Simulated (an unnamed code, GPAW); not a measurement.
**TlSe (model structure) sheet: optical absorption**

A sheet has no bulk dielectric constant, so the results for TlSe (model structure) are given per area. The cell was made here by substitution or stacking, whether or not such a phase is known. The cell is first relaxed with the unnamed code.

Method: DFT, revPBE, plane-wave PAW (GPAW data sets), scalar-relativistic, RPA, optical limit, in GPAW 26.7.0.

Most raw output is cut from this account.

### 1. The starting structure

The cell holds 4 atoms: 2 Tl and 2 Se. Its edges and angles: a = 4.041 Å, b = 4.041 Å, c = 34.626 Å, α = 90.0°, β = 90.0°, γ = 60.0°. All In replaced by Tl in a single layer of InSe. Vacuum lies along c. The height across the vacuum is the one that the program set for its solve, not the one typed.

Coordinates:

```cif
data_structure
_symmetry_space_group_name_H-M 'P 1'
_symmetry_Int_Tables_number 1
_cell_length_a 4.0412
_cell_length_b 4.0412
_cell_length_c 34.6258
_cell_angle_alpha 90.000
_cell_angle_beta 90.000
_cell_angle_gamma 60.000
_cell_volume 489.73
loop_
_atom_site_label
_atom_site_type_symbol
_atom_site_fract_x
_atom_site_fract_y
_atom_site_fract_z
_atom_site_occupancy
Tl1 Tl 0.66667 0.66667 0.26731 1
Tl2 Tl 0.66667 0.66667 0.34961 1
Se3 Se 0.00000 0.00000 0.38657 1
Se4 Se 0.00000 0.00000 0.23024 1
```

### 2. Relaxation

Spectra hang on bond lengths, so the cell is first brought to its minimum.

This step: DFT, revPBE, plane-wave PAW, default files, scalar-relativistic, relaxation (unnamed code).

Input file input.yaml:

```yaml
crystal:
  lattice:
    - [4.0412213765, -2.9e-09, 0.0]
    - [2.0206106908, 3.4998003729, 0.0]
    - [0.0, 0.0, 21.357712]
  atoms:
    - { symbol: Tl, position: [0.6666666667, 0.6666666667, 0.43336588] }
    - { symbol: Tl, position: [0.6666666667, 0.6666666667, 0.56679382] }
    - { symbol: Se, position: [0.0, 0.0, 0.62672062] }
    - { symbol: Se, position: [0.0, 0.0, 0.37327938] }
  periodic: [true, true, false]
kpoints:
  mp_grid: { grid: [6, 6, 1] }
scf:
  occupations: { method: fermi_dirac, width: 0.05 }
hamiltonian:
  xc: revpbe
output:
  forces: true
  stress: true
relax:
  f_tol: 0.02
  max_steps: 50
  cell: {}
```

The run is started by

```
$ dft run input.yaml --threads 1 --pin off --max-ram 4096MiB --backend cpu --events-out ev --progress --plain --runs-dir out
```

Elapsed: 55 s, on 1 thread of Arm Neoverse V2, shared host; peak memory 0.59 GiB.

With the open boundary the program solves in a cell lengthened to 34.6 Å along the normal; volumes below are of that cell.

Step by step:

| step | energy less that of the first step (eV) | largest force component (eV/Å) | volume (Å³) |
| --- | --- | --- | --- |
| 1 | 0.0000 | 0.8852 | 489.73 |
| 2 | -0.1798 | 0.7559 | 511.67 |
| 3 | -0.2852 | 0.1562 | 535.45 |
| 4 | -0.3127 | 0.0347 | 551.87 |
| 5 | -0.3141 | 0.0005 | 558.20 |
| 6* | -0.3167 | 0.0010 | 558.20 |

Relaxation steps marked * repeat the geometry before them on a plane-wave basis chosen anew for their cell, so energy and pressure can jump there.

The run keeps the 6 symmetry operations that it works with, so distortions that break them were not tested.

| cell as run | before | after | change |
| --- | --- | --- | --- |
| a (Å) | 4.041 | 4.315 | +6.8 % |
| b (Å) | 4.041 | 4.315 | +6.8 % |

The atoms that moved most (Å, along periodic axes as changes of fractional coordinates times the final cell, across vacuum about the mean position):

| atom | dx | dy | dz | length |
| --- | --- | --- | --- | --- |
| Tl1 | 0.000 | 0.000 | -0.054 | 0.054 |
| Tl2 | 0.000 | 0.000 | 0.052 | 0.052 |
| Se3 | 0.000 | 0.000 | 0.038 | 0.038 |
| Se4 | 0.000 | 0.000 | -0.037 | 0.037 |

Final coordinates:

```
Tl Se
1.0
     4.31451    0.00000    0.00000
     2.15725    3.73647    0.00000
     0.00000    0.00000   34.62585
Tl Se
2 2
Direct
  0.66667 0.66667 0.26575
  0.66667 0.66667 0.35111
  0.00000 0.00000 0.38768
  0.00000 0.00000 0.22919
```

The relaxation ends with a largest force component of 0.0010 eV/Å.

### 3. Ground state

The self-consistent density comes first; it also tells whether there is a gap, which decides the occupations and the need for a Drude term.

This step: DFT, revPBE, plane-wave PAW (GPAW data sets), scalar-relativistic, ground state (GPAW 26.7.0).

The cell differs from the one that the last finished run ended in (c 34.626 → 21.358 Å).

Input file gs.py:

```python
from ase import Atoms
from ase.dft.bandgap import bandgap
from gpaw import GPAW, PW, FermiDirac

atoms = Atoms(['Tl', 'Tl', 'Se', 'Se'],
              cell=[[4.314505551705, -0.000000003138, 0.000000000000],
                    [2.157252778570, 3.736471410977, 0.000000000000],
                    [0.000000000000, 0.000000000000, 21.357712000000]],
              scaled_positions=[[0.666666666667, 0.666666666667, 0.430810984750],
                                [0.666666666667, 0.666666666667, 0.569189015250],
                                [0.000000000000, 1.000000000000, 0.628477284500],
                                [0.000000000000, 0.000000000000, 0.371522715500]],
              pbc=[True, True, False])
atoms.calc = GPAW(mode=PW(500), xc='revPBE', kpts={'size': (6, 6, 1), 'gamma': True},
                  occupations=FermiDirac(0.05), maxiter=150, txt='gs.txt')
print('energy (eV)', atoms.get_potential_energy())
print('Fermi level (eV)', atoms.calc.get_fermi_level())
print('valence electrons', atoms.calc.get_number_of_electrons())
print('gap (eV)', bandgap(atoms.calc, output=None)[0])
print('direct gap (eV)', bandgap(atoms.calc, direct=True, output=None)[0])
atoms.calc.write('gs.gpw')
```

The run is started by

```
$ OMP_NUM_THREADS=1 python gs.py
```

Read-outs, printed or worked out from the files:

| Quantity | Value |
| --- | --- |
| energy | -11.69 eV |
| Fermi energy | -1.926 eV |
| gap on the k-mesh | 0.3962 eV |
| direct gap on the mesh | 0.4747 eV |
| electrons | 38 |

There is a gap, 0.40 eV on this mesh (points off the mesh can give less), so no carriers' term is needed.

### 4. Bands for the response

At the fixed density, many empty bands are solved on the mesh of the response, since the spectrum sums over them.

This step: DFT, revPBE, plane-wave PAW (GPAW data sets), scalar-relativistic, bands at fixed density (GPAW 26.7.0).

Input file nscf.py:

```python
from ase.dft.bandgap import bandgap
from gpaw import GPAW, FermiDirac

calc = GPAW('gs.gpw').fixed_density(kpts={'size': (18, 18, 1), 'gamma': True}, nbands=78, convergence={'bands': 72},
                                    occupations=FermiDirac(0.001), txt='nscf.txt')
print('gap (eV)', bandgap(calc, output=None)[0])
print('direct gap (eV)', bandgap(calc, direct=True, output=None)[0])
print('top band over the Fermi level (eV)', min(calc.get_eigenvalues(kpt=k)[71] for k in range(len(calc.get_ibz_k_points()))) - calc.get_fermi_level())
calc.write('full.gpw', mode='all')
```

The run is started by

```
$ OMP_NUM_THREADS=1 python nscf.py
```

This step gave:

```
gap on the k-mesh : 0.3820 eV
```

### 5. Dielectric function, RPA

Local fields let the induced charge screen the field inside the cell, which as a rule lowers ε, most along directions where the density is uneven.

This step: DFT, revPBE, plane-wave PAW (GPAW data sets), scalar-relativistic, RPA, optical limit (GPAW 26.7.0).

Input file df.py:

```python
from gpaw.response.df import DielectricFunction

df = DielectricFunction('full.gpw', frequencies={'type': 'nonlinear', 'domega0': 0.03, 'omega2': 8},
                        ecut=50,
                        eta=0.05,
                        nbands=72,
                        truncation='2D',
                        txt='df.txt')
for direction in ['x', 'z']:
    df.get_polarizability(xc='RPA', direction=direction, filename=f'df_{direction}.csv')
```

The run is started by

```
$ OMP_NUM_THREADS=1 python df.py
```

Numbers from this step:

| Quantity | Value |
| --- | --- |
| static polarisability along x | 5.865 Å |

Some rows of df_x.csv (energy; Re and Im without local fields; Re and Im with them):

```text
0.000000, 6.942986, 0.000000, 5.865084, 0.000000
0.460735, 7.305988, 0.090646, 6.172800, 0.077082
0.943989, 9.553514, 2.386581, 8.114631, 2.099534
1.451455, 6.540635, 3.841880, 5.336073, 3.348364
1.984998, 8.446159, 1.964556, 6.481458, 1.436821
2.546682, 3.464464, 9.258165, 4.071135, 6.706279
3.138794, 1.174365, 2.986366, -0.306936, 3.020227
3.763875, 4.986908, 5.151107, 3.262620, 3.873352
4.424758, 0.229408, 5.866086, -0.011447, 4.732429
5.124608, -1.001455, 4.912168, 0.127842, 3.992667
5.866977, -1.653245, 5.771835, -0.558465, 4.684963
6.655862, -2.727026, 3.151120, -1.441351, 3.096087
7.495775, -2.100904, 1.129124, -2.051299, 1.393918
8.391833, -1.005546, 1.062084, -1.092319, 1.001335
9.349861, -1.042467, 1.552750, -0.730529, 0.994698
10.376517, -1.048008, 1.200776, -0.656752, 0.784086
11.479449, -0.992205, 0.810854, -0.548569, 0.604514
12.667487, -0.787498, 0.358551, -0.709494, 0.401708
13.950874, -0.670448, 0.436177, -0.355258, 0.448899
15.341572, -0.499636, 0.593544, -0.257778, 0.455556
16.853625, -0.483767, 0.398748, -0.330806, 0.353337
```

The absorbance of the free sheet, E ∥ x has structure finer than the step of the table below, so its rows give means over 0.5 eV, whole bins alone (the curve runs from 0 to 17.2 eV). Peaks (eV: height): 2.47: 13.4, 2.78: 15.2, 4.07: 19.1, 4.42: 11.7, 5.27: 13.8, 5.82: 15.8, 6.39: 13.9.

Sum at mesh points, not converged in k; values under the direct gap are tails of Lorentzian lines. Absorbance of the free sheet, E ∥ x against photon energy; means over each step:

| photon energy (eV) | absorbance of the free sheet, E ∥ x (%) |
| --- | --- |
| 0.5 | 0.0388 |
| 1.0 | 1.41 |
| 1.5 | 2.35 |
| 2.0 | 3.48 |
| 2.5 | 11.2 |
| 3.0 | 10.9 |
| 3.5 | 6.31 |
| 4.0 | 13.0 |
| 4.5 | 7.90 |
| 5.0 | 11.1 |
| 5.5 | 10.6 |
| 6.0 | 13.8 |
| 6.5 | 12.4 |
| 7.0 | 9.99 |
| 7.5 | 6.57 |
| 8.0 | 5.18 |
| 8.5 | 4.44 |
| 9.0 | 5.22 |
| 9.5 | 6.25 |
| 10.0 | 4.77 |
| 10.5 | 4.94 |
| 11.0 | 4.08 |
| 11.5 | 4.47 |
| 12.0 | 5.04 |
| 12.5 | 3.61 |
| 13.0 | 2.66 |
| 13.5 | 2.78 |
| 14.0 | 3.46 |
| 14.5 | 3.55 |
| 15.0 | 4.27 |
| 15.5 | 5.14 |
| 16.0 | 4.61 |
| 16.5 | 3.43 |

The Im polarisability per area has structure finer than the step of the table below, so its rows give means over 0.5 eV, whole bins alone (the curve runs from 0 to 17.2 eV). Peaks (eV: height): E ∥ x 1.14: 4.47, 2.43: 9.96, 2.78: 10.2, 4.02: 9.32, 4.42: 4.73, 5.27: 4.79, 5.77: 5.12; E ∥ z 9.09: 0.481, 10.10: 0.849, 10.52: 1.11, 10.88: 1.42, 11.87: 0.903, 16.23: 1.22.

Sum at mesh points, not converged in k; values under the direct gap are tails of Lorentzian lines. Table of Im polarisability per area by photon energy; means over each step:

| photon energy (eV) | E ∥ x (Å) | E ∥ z (Å) |
| --- | --- | --- |
| 0.5 | 0.105 | 0.00658 |
| 1.0 | 2.09 | 0.0143 |
| 1.5 | 2.56 | 0.0165 |
| 2.0 | 2.84 | 0.0205 |
| 2.5 | 7.98 | 0.0239 |
| 3.0 | 6.64 | 0.102 |
| 3.5 | 3.04 | 0.0595 |
| 4.0 | 6.03 | 0.129 |
| 4.5 | 3.02 | 0.161 |
| 5.0 | 3.94 | 0.0990 |
| 5.5 | 3.41 | 0.128 |
| 6.0 | 4.23 | 0.0923 |
| 6.5 | 3.43 | 0.0771 |
| 7.0 | 2.52 | 0.143 |
| 7.5 | 1.49 | 0.246 |
| 8.0 | 1.08 | 0.262 |
| 8.5 | 0.860 | 0.321 |
| 9.0 | 0.960 | 0.393 |
| 9.5 | 1.10 | 0.289 |
| 10.0 | 0.791 | 0.596 |
| 10.5 | 0.779 | 0.889 |
| 11.0 | 0.609 | 1.08 |
| 11.5 | 0.638 | 0.667 |
| 12.0 | 0.696 | 0.851 |
| 12.5 | 0.472 | 0.706 |
| 13.0 | 0.330 | 0.692 |
| 13.5 | 0.332 | 0.568 |
| 14.0 | 0.402 | 0.511 |
| 14.5 | 0.399 | 0.432 |
| 15.0 | 0.468 | 0.436 |
| 15.5 | 0.550 | 0.414 |
| 16.0 | 0.478 | 0.956 |
| 16.5 | 0.338 | 0.712 |

### 6. Results

- static polarisability along x: 5.87 Å

In words: At this level (revPBE, RPA) the TlSe sheet has a static in-plane polarisability of 5.87 Å and absorbs 4.8 % of green light at normal incidence. On the mesh the gap is 0.38 eV and the least direct gap 0.47 eV, so on this mesh the band edges lie at different points. Excitons and phonon-assisted transitions are missing; revPBE gaps are as a rule too small, which pulls the onset down and the polarisability up, while the missing spin-orbit coupling works the other way with such heavy atoms. Spin-orbit coupling is left out although heavy atoms are present. The curves end at 17 eV, about where the summed bands run out. GPAW gives the polarisability directly, with the Coulomb interaction cut off across the sheet. The sum runs over mesh points 0.09 Å⁻¹ apart with no interpolation, so peaks are partly noise of the mesh; over so small a direct gap single mesh points weigh heavily, so ε∞, n and their changes from run to run can be far off. Besides steps told in other documents, this task had 1 step that the program refused or didn't finish and 2 steps that ran out of time; those not told in a step above aren't shown.

[Machine, clock and banner lines and Python warnings are left out of the logs.]

[Logs are printed without paths, hosts, clocks, repeated set-up lines and the standing remarks that a program may print on its own settings, such as how far it seeks lower states.]

[Hosts, paths, dates, database ids (printed as entryN), source tags and the programs' standing remarks are cut or masked in the printed files.]
